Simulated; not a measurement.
## Four-layer PbSbS2: surface electronic structure

How far below the vacuum do the levels of four-layer PbSbS2 lie, and where along the normal do they sit? Spin–orbit coupling is left out of the bands unless a step names it.

Program: an electronic-structure code. Level of theory: DFT, LDA, plane-wave PAW, default files, scalar-relativistic. Results are calculated unless marked as measured.

**1. Set-up**

The cell holds 16 atoms: 4 Pb, 8 S and 4 Sb. Its edges and angles: a = 4.293 Å, b = 3.964 Å, c = 35.902 Å, α = 90.0°, β = 90.0°, γ = 90.0°. It derives from SbPbS2. How the cell was made: sheets cut from a layered crystal; 4 sheets. Regions: L1, 2 atoms (1 S and 1 Pb); L2, 2 atoms (1 Sb and 1 S); L3, 2 atoms (1 S and 1 Pb); rest, 10 atoms (5 S, 3 Sb and 2 Pb). Vacuum lies along c.

**2. Layer-resolved bands, DOS and potential**

This is the main run. States are solved along the surface zone's path and weighed by where they lie along the normal, since photoemission sees the top layers.

The input, input.yaml:

```yaml
crystal:
  lattice:
    - [4.293442, 0.0, 0.0]
    - [0.0, 3.964018, 0.0]
    - [0.0, 0.0, 35.9016475716]
  atoms:
    - { symbol: Pb, position: [0.5, 0.0, 0.7610228962] }
    - { symbol: S, position: [0.0, 0.5, 0.7534191625] }
    - { symbol: S, position: [0.5, 0.0, 0.6870099409] }
    - { symbol: Sb, position: [0.0, 0.5, 0.6834521671] }
    - { symbol: Pb, position: [0.5, 0.5, 0.6123734649] }
    - { symbol: S, position: [0.0, 0.0, 0.6046133512] }
    - { symbol: S, position: [0.5, 0.5, 0.536355546] }
    - { symbol: Sb, position: [0.0, 0.0, 0.5347563344] }
    - { symbol: Pb, position: [0.5, 0.0, 0.4643116459] }
    - { symbol: S, position: [0.0, 0.5, 0.454809627] }
    - { symbol: S, position: [0.5, 0.0, 0.3870791176] }
    - { symbol: Sb, position: [0.0, 0.5, 0.3860250175] }
    - { symbol: Pb, position: [0.5, 0.5, 0.3153230551] }
    - { symbol: S, position: [0.0, 0.0, 0.3056261982] }
    - { symbol: S, position: [0.5, 0.5, 0.238423481] }
    - { symbol: Sb, position: [0.0, 0.0, 0.2377865464] }
kpoints:
  mp_grid: { grid: [10, 10, 1] }
scf:
  occupations: { method: fermi_dirac, width: 0.05 }
  n_extra_bands: 20
hamiltonian:
  xc: lda
  pseudopotentials: { kind: paw }
output:
  forces: true
  write_potential: true
  volumetric_format: []
  dos:
    projected: true
    de: 0.05
    e_range: [-30, 12]
    method: { smearing: { sigma: 0.15, scheme: gaussian } }
  eigenstates:
    kpoints:
      - [0.5, 0.0, 0.0]
      - [0.4375, 0.0, 0.0]
      - [0.375, 0.0, 0.0]
      - [0.3125, 0.0, 0.0]
      - [0.25, 0.0, 0.0]
      - [0.1875, 0.0, 0.0]
      # [... 28 more points ...]
      - [0.5, 0.1, 0.0]
      - [0.5, 0.05, 0.0]
    e_range: [-8.0, 4.0]
    unfold:
      supercell_matrix: [[1, 0, 0], [0, 1, 0], [0, 0, 1]]
      layers:
        axis: 3
        edges: [0.126371, 0.281319, 0.458595, 0.540215, 0.720213, 0.872437]
efield:
  axis: 3
  dipole_correction: true
```

Run with:

```
> dft run input.yaml --threads 8 --pin off --max-ram 20480MiB --backend cpu --events-out ev --progress --plain --runs-dir out
```

Numbers of over 12 decimals in the logs are rounded to 6 here.

The log of the run:

```text
scf.n_extra_bands = 20 over 82 filled bands (N_el = 164.0): the run solves 102 bands
Engine: dft, x86_64-unknown-linux-gnu
Pseudopotentials: kind: paw
Pseudopotential: Pb, paw, valence charge 14, recommended cutoff 420 eV (normal), Pb.paw
Pseudopotential: S, paw, valence charge 6, recommended cutoff 420 eV (normal), S.paw
Pseudopotential: Sb, paw, valence charge 15, recommended cutoff 420 eV (normal), Sb.paw
Functional definition: SPW92
  exchange = slater_x
  correlation = pw_c
Crystal: 16 atoms, lattice volume = 611.020 Å³
Basis set: ecut = 420 eV, 11969 PW (Γ)
Bands: 102, of which v1, the nominal top of the filled ones, is band 82 counted from 1 (81 counted from 0)
Symmetry: 4 space group operations
Space group: Pmm2 (ITA 25), of the structure as read, at distance tolerance 8.5e-5 Å
k-points: 36 of 100
Non-local potential: Pb, projectors of the file, l = 0: 2, l = 1: 2, l = 2: 2, l = 3: 2
Non-local potential: S, projectors of the file, l = 0: 2, l = 1: 2, l = 2: 2
Non-local potential: Sb, projectors of the file, l = 0: 2, l = 1: 2, l = 2: 2, l = 3: 2
PAW form: soft (Blöchl's): semilocal exchange-correlation on the pseudo side does not see the compensation charge
PAW frozen core: Pb, regenerated for the run's functional, and the local potential with it (the file was generated under x = pbe(κ = 0.804, μ = 0.219515), c = pbe(β = 0.066725))
PAW frozen core: S, regenerated for the run's functional, and the local potential with it (the file was generated under x = pbe(κ = 0.804, μ = 0.219515), c = pbe(β = 0.066725))
PAW frozen core: Sb, regenerated for the run's functional, and the local potential with it (the file was generated under x = pbe(κ = 0.804, μ = 0.219515), c = pbe(β = 0.066725))
PAW one-centre angular grid: Pb, 590 points (default); XC on 64 Gauss nodes
PAW one-centre angular grid: S, 110 points (default); XC on 64 Gauss nodes
PAW one-centre angular grid: Sb, 590 points (default); XC on 64 Gauss nodes
Initial density: superposition of atomic densities (neutral atoms: chi_scale 0, normalization atom), corrected by the library's trained network
Initial wavefunctions: pseudopotential atomic-orbital guess
Functional: x = slater, c = lda
SCF iter   1: F=—  HF=-78712.611889 eV  |F-HF|=—  |Δ(HF+E_count)|=         —  Δρ=6.09e-3  dr2=1.49e0  ethr=1.77e-3  p=0.082 e·Å  D=2.43e-2 V/Å  ΔV_dip=-0.87 eV  dr2_dipole=1.41e0  V_vac-E_F(+/−)=3.58/4.45 eV  ⟨swp⟩=8.2  Hψ=17571  notcnv=0  defer=74
efield: sawtooth ramp at fractional position 0.9494 (placed from the atoms, in the widest stretch of the axis that holds none; the zero of the levels goes with the place), width 0.1000; the density the first Hamiltonian is built on has a dipole p = 0.082 e·Å; the dipole correction subtracts the counter field D = 2.43e-2 V/Å, which shifts the + side's vacuum level by -0.87 eV against the − side's; the planar-averaged density in the ramp window peaks in size at 5.6e-5 e/Å³
preconditioner: auto → LDOS  [metal: Δε(μ)=0.010 eV  Ē_g=12.151 eV  σ=0.050 eV  W_gap=0.05  n_scr=116 (ndim 8)  ℏωp=16.7 eV  f_vac=0.380  D(μ)=6.31/eV (n_scr^D=14)  β→1.0]
SCF iter   2: F=—  HF=-78712.512754 eV  |F-HF|=—  |Δ(HF+E_count)|=   9.91e-2  Δρ=2.11e-3  dr2=1.01e-1  ethr=9.08e-4  p=0.036 e·Å  D=1.08e-2 V/Å  ΔV_dip=-0.39 eV  dr2_dipole=8.93e-2  V_vac-E_F(+/−)=3.68/4.07 eV  ⟨swp⟩=2.0  Hψ=4630  notcnv=0  defer=274
SCF iter   3: F=—  HF=-78712.501363 eV  |F-HF|=—  |Δ(HF+E_count)|=   1.14e-2  Δρ=4.12e-4  dr2=2.31e-3  ethr=6.17e-5  p=0.049 e·Å  D=1.46e-2 V/Å  ΔV_dip=-0.52 eV  dr2_dipole=3.04e-4  V_vac-E_F(+/−)=3.57/4.10 eV  ⟨swp⟩=2.0  Hψ=4808  notcnv=0  defer=274
SCF iter   4: F=—  HF=-78712.501207 eV  |F-HF|=—  |Δ(HF+E_count)|=   1.56e-4  Δρ=1.64e-4  dr2=4.27e-4  ethr=1.41e-6  p=0.048 e·Å  D=1.42e-2 V/Å  ΔV_dip=-0.51 eV  dr2_dipole=6.69e-5  V_vac-E_F(+/−)=3.57/4.08 eV  ⟨swp⟩=2.0  Hψ=6143  notcnv=0  defer=274
SCF iter   5: F=—  HF=-78712.501135 eV  |F-HF|=—  |Δ(HF+E_count)|=   7.18e-5  Δρ=5.27e-5  dr2=3.70e-5  ethr=2.61e-7  p=0.049 e·Å  D=1.44e-2 V/Å  ΔV_dip=-0.52 eV  dr2_dipole=9.02e-6  V_vac-E_F(+/−)=3.56/4.07 eV  ⟨swp⟩=2.0  Hψ=6141  notcnv=0  defer=274
SCF iter   6: F=—  HF=-78712.501264 eV  |F-HF|=—  |Δ(HF+E_count)|=   1.29e-4  Δρ=1.79e-5  dr2=5.11e-6  ethr=2.25e-8  p=0.049 e·Å  D=1.45e-2 V/Å  ΔV_dip=-0.52 eV  dr2_dipole=1.60e-6  V_vac-E_F(+/−)=3.55/4.07 eV  ⟨swp⟩=2.2  Hψ=6561  notcnv=0  defer=274
SCF iter   7: F=—  HF=-78712.501263 eV  |F-HF|=—  |Δ(HF+E_count)|=   6.43e-7  Δρ=5.13e-6  dr2=4.43e-7  ethr=3.12e-9  p=0.049 e·Å  D=1.45e-2 V/Å  ΔV_dip=-0.52 eV  dr2_dipole=2.07e-7  V_vac-E_F(+/−)=3.55/4.07 eV  ⟨swp⟩=2.0  Hψ=4977  notcnv=0  defer=274
SCF iter   8: F=-78712.501263 eV  HF=-78712.501263 eV  |F-HF|=1.68e-8  |Δ(HF+E_count)|=   1.26e-8  Δρ=1.37e-6  dr2=2.64e-8  ethr=6.10e-11  p=0.049 e·Å  D=1.45e-2 V/Å  ΔV_dip=-0.52 eV  dr2_dipole=3.12e-9  V_vac-E_F(+/−)=3.55/4.07 eV  ⟨swp⟩=19.9  Hψ=34993  notcnv=0
SCF 1 converged in 8 iterations: F = -78712.501263 eV  dr2 = 2.64e-8
  greatest PAW one-centre occupation: 0.998 electrons in one spin orbital (limit 2), on the Sb atom at site 3 (counted from 0), in its partial waves of l = 2
NSCF: frozen V_eff on 36 k-points
efield: sawtooth ramp at fractional position 0.9494 (kept from the solve that this one continues, or follows in the run), width 0.1000; the density the first Hamiltonian is built on has a dipole p = 0.049 e·Å; the dipole correction subtracts the counter field D = 1.45e-2 V/Å, which shifts the + side's vacuum level by -0.52 eV against the − side's; the planar-averaged density in the ramp window peaks in size at 1.1e-6 e/Å³
WARN: The output density's exchange-correlation potential varies sharply where the density is thin. Do not read a vacuum level from v_tot or v_xc, or from such a field of the output density. On a cell that repeats whose density bears no net charge and no dipole along the vacuum's axis use v_es (v_loc + v_h of the components); under efield.dipole_correction with no amplitude use v_es + v_field, which holds any externa [...]
SCF converged after 8 iterations
Free energy (F): -78712.501263 eV
Harris-Foulkes:  -78712.501263 eV  (|F-HF|=1.68e-8)
Internal energy: -78712.442703 eV  (E = F + TS)
E sigma→0 (E₀):  -78712.471983 eV
Entropy (-TS):   -0.058561 eV (-3.660 meV/atom)
Fermi energy:    4.565185 eV
Dipole field:    D = 0.014572 V/Å  (p = 0.049204 e·Å, saw-weighted, corrected)
Work function:   Φ+ = 3.5485 eV   Φ− = 4.0716 eV
Levels:          The Fermi level and band energies are counted from a zero that moves with the ramp; work functions are not
--- Per-component energies (eV) ---
  E_band       = -1669.516575
  E_kinetic    = 2840.409558
  E_local      = -153530.212604  (includes V_loc(G=0)·N_el)
  E_nonlocal   = 3118.716779
  E_hartree    = 75441.547435
  E_xc         = -2201.101318
  E_vxc        = -1628.481035  (∫ρ·V_xc dr)
  E_paw        = -62656.493706  (= ΣΔE_a)
  E_vpaw       = -3353.221534  (= ΣTr[D̂ρ^β])
  E_aug_tail   = 0.000184  (compensation charges beyond the density's cutoff)
  E_efield     = 0.000358  (sawtooth field / dipole correction)
  E_vefield    = 0.171062  (∫n·V_field dr)
  E_ewald      = 58271.540591
  E_core_change = 3.150020  (= ΣΔE_core)
  E_smearing   = -0.058561  (= −TS)
  E_closure    = -0.000000  (closes the sum)
  Σ components = -78712.501263   (vs F -78712.501263, Δ=0.00e0)
--- Forces (eV/Å), atoms counted from 1 ---
  atom   1  Pb     0.00000000     0.00000000     0.12161879
  atom   2  S     -0.00000000    -0.00000000     0.08956487
  atom   3  S      0.00000000     0.00000000     0.00293357
  atom   4  Sb    -0.00000000    -0.00000000     0.06500659
  atom   5  Pb    -0.00000000    -0.00000000     0.04488267
  atom   6  S      0.00000000     0.00000000    -0.00611543
  atom   7  S      0.00000000     0.00000000    -0.03776730
  atom   8  Sb    -0.00000000    -0.00000000     0.04767525
  atom   9  Pb    -0.00000000    -0.00000000    -0.01972085
  atom  10  S      0.00000000     0.00000000    -0.00412502
  atom  11  S      0.00000000     0.00000000    -0.02061267
  atom  12  Sb    -0.00000000    -0.00000000     0.02941370
  atom  13  Pb     0.00000000     0.00000000    -0.06698707
  atom  14  S      0.00000000     0.00000000    -0.02388402
  atom  15  S     -0.00000000    -0.00000000    -0.09686203
  atom  16  Sb     0.00000000     0.00000000    -0.12472232
  max |Σ_I F_I| component: 2.99e-4 eV/Å
--- Band table (eV; the first three rows and the last of 36) ---
  k-point 0: bands = [... 78 lower, 2.6020, 2.7149, 4.2085, 5.2080, 6.3627, 6.6131, 6.8074, 6.8633, ... 16 higher]
  k-point 1: bands = [... 78 lower, 2.6291, 2.6988, 4.2455, 5.2342, 6.2139, 6.2224, 6.4091, 6.4221, ... 16 higher]
  k-point 2: bands = [... 78 lower, 2.6473, 2.6623, 4.4040, 5.2418, 5.3064, 5.3233, 5.5219, 5.5387, ... 16 higher]
  k-point 35: bands = [... 78 lower, 1.9494, 2.0717, 5.9199, 5.9781, 6.1631, 6.4877, 6.5213, 6.5534, ... 16 higher]
```

It took 72 s on 8 threads of AMD EPYC 7B13 (Zen 3), shared host; peak memory 4.3 GiB; 9.5 min of CPU time.

This step gave:

```yaml
free_energy: -78712.5013 eV
energy_at_zero_smearing: -78712.4720 eV
smearing_term_ts: 0.05856 eV
fermi_energy: 4.565 eV
symmetry_operations: 4
zero_of_energy: Fermi level
share_of_occupied_states_in_no_projected_shell: 0.0042 of the occupied states in the window
dos_at_the_fermi_level: 7.333 states/eV/cell
work_function_upper_face: 3.549 eV
work_function_lower_face: 4.071 eV
```

A(k,E), total over k along the path and E. Zero: Fermi level.

Ten even steps from '_' (0.1 eV⁻¹) to '@' (12.5 eV⁻¹), each cell a mean:
```
....--==++======++==========--..________..------++++==++****==----==--....
========----++%%@@%%++------==--::......==::--++**--::::--++**++====--====
----====----**++++****--::::======--::==--==--++============++++++====----
====--::--++--::....==**--::::--==++##++--======::----------::==--==++--==
::==--==++--..________--**--------::::::==--++----........::::::==--::==::
**====++--::............--**--------::--::++--..____________..::::++----**
++++==::::..____________..--##==::------====____________________..--++**++
::----..______..........____::**++++++**++________________________....::::
......________________________..==++++==..____________________________....
======::..________________....::::......__________________________..::====
**++--====------------========--====++++==..________________....::++####**
####%%##%%##++======----====++****####**++++==----::::::::::::--++++--==##
##**++====++**++==++++++++******##@@@@**++====--------------==++++--==%%##
::--++**++----==============++++******##++++====----------==++++==++##==::
::::::==****====================--....--**++++++--......::==++++++++==::::
::::....::==++++++++====++++==--::::::::======++====--====++==--==++::::::
........__..::==----------::......::::::--**--::==++****==--::++++::......
..............::::::::............________..**==....::....--**++..........
______......................________________..++**==--==****--____________
________________________________________________--++**++--..______________
______________::--::..____________________________________________________
____________----::::----::________________________________________________
```
Columns: k along the path (Å⁻¹) from 0 to 3.05 (not evenly spaced); rows upwards: E (eV) from -7.7 to 3.28.

A(k,E), top over k along the path and E. Zero: Fermi level.

Values in eV⁻¹, 12 rows by 16 columns, each cell a mean:
```
0.55 0.99 0.88 0.62 0.70 1.13 0.68 0.40 0.53 0.76 0.88 1.12 0.79 0.82 0.79 0.56
1.23 0.97 0.46 0.42 0.46 0.65 1.08 0.74 0.85 0.96 0.77 0.59 0.69 0.73 1.18 1.22
1.01 0.56 0.34 0.19 0.24 0.44 0.80 1.05 0.89 0.52 0.29 0.17 0.24 0.42 0.44 0.96
0.49 0.35 0.28 0.22 0.23 0.33 0.45 0.74 0.66 0.32 0.04 0.03 0.04 0.12 0.36 0.53
0.22 0.17 0.10 0.16 0.14 0.10 0.24 0.56 0.47 0.07 0.03 0.02 0.03 0.04 0.10 0.18
0.70 0.68 0.38 0.36 0.38 0.43 0.57 0.42 0.43 0.12 0.04 0.04 0.04 0.10 0.60 0.82
1.10 1.08 1.20 0.76 0.80 0.95 1.03 1.16 1.03 0.79 0.37 0.33 0.36 0.65 0.85 0.95
0.49 0.62 0.59 0.89 0.83 0.71 0.64 0.65 0.79 1.03 0.70 0.54 0.68 1.15 0.82 0.55
0.35 0.34 0.57 0.62 0.64 0.65 0.54 0.45 0.53 0.67 1.09 1.02 1.10 0.58 0.56 0.36
0.13 0.20 0.23 0.34 0.32 0.23 0.16 0.08 0.07 0.38 0.43 0.44 0.42 0.51 0.15 0.11
0.02 0.04 0.10 0.15 0.13 0.07 0.03 0.02 0.02 0.05 0.41 0.64 0.44 0.06 0.02 0.02
0.01 0.01 0.30 0.58 0.57 0.27 0.02 0.01 0.01 0.02 0.04 0.06 0.04 0.02 0.01 0.01
```
Columns: k along the path (Å⁻¹) from 0 to 3.05 (not evenly spaced); rows upwards: E (eV) from -7.7 to 3.28.

A(k,E), middle over k along the path and E. Zero: Fermi level.

Ten even steps from '0' (0.01 eV⁻¹) to '9' (1.73 eV⁻¹), each cell a mean:
```
1134544344334330000003335433565333311
4544334999531443100041354111245544454
3333237556632134421423444333335443333
3322363212463312367534331344332433423
2333522000046332221243523212222243342
7545321000014733333325320000001224437
5553210000001474223244000000000023665
3432000111100037754660000000000001233
1110000000000002577510000000000000011
4442100000000112211100000000000001234
6534432233334433344442000000001124676
5687775554433456677645543322322455335
7654566545566666788653333333344443477
2355434444444555565754233333334445542
1224554444443344311256532111234554421
2211245444444543222244554323345335222
1100012333332111123336336777642451111
1111001122111111100002641222235521111
0001111111111100000000156434563000000
0000000000000000000000003555310000000
0000000132100000000000000000000000000
0000004433432100000000000000000000000
```
Columns: k along the path (Å⁻¹) from 0 to 3.05 (not evenly spaced); rows upwards: E (eV) from -7.7 to 3.28.

A(k,E), bottom over k along the path and E. Zero: Fermi level.

Ten even steps from '_' (0.01 eV⁻¹) to '@' (2.38 eV⁻¹), each cell a mean:
```
____....::::--**%%**--::......______________::::++##++**%%**--....::..____
............++@@@@%%**--::........______....--==**::....::++##==::........
......::::++%%==--==##++::::::::::--------==--**----====----==**==--::....
::::....==##::......::**++..........::..::::====::......::::::====::--::::
....::++##::..________::**++::::..____..::::==....________....::++--..::..
====++**::..............::++++::......::..==::________________..::**==--==
****++....________________::++++==::::::====______________________..++##**
::::..______________________..==++**##**==__________________________..::::
......________________________..::::::::______________________________....
++==--..____________________....::......____________________________::++++
--------==------------------------++****::..________________......--++==--
%%##++++++++--::::::::::----==++++++==++++==--------------::::::====--==%%
--==++--::--==--------------====**%%@@======::..........::::::--==----**--
..::--**==::::--------------==++++----**--==--::........::::--------**::..
::::..::==++----------========--::..__..++--====::......::--==--==**::::::
..........--============----::..........::--::----::::::----::--++::......
__....____..::----::::::................::==--..::--====--::::==::......__
________........::::........______________..====..........--==::..________
________________....__________________________--++--::--++==..____________
________________________________________________::==++==::________________
________________....______________________________________________________
____________::..........__________________________________________________
```
Columns: k along the path (Å⁻¹) from 0 to 3.05 (not evenly spaced); rows upwards: E (eV) from -7.7 to 3.28.

(Part 1 of 2 ends here.)

[Logs are printed without paths, hosts, clocks, repeated set-up lines and the standing remarks that a program may print on its own settings, such as how far it seeks lower states.]

[Hosts, paths, dates, database ids (printed as entryN), source tags and the programs' standing remarks are cut or masked in the printed files.]

[Maps of the electrostatic potential energy from the program leave out the sawtooth potential of an applied field or a dipole correction, so their vacuum need not be flat; work functions include it.]
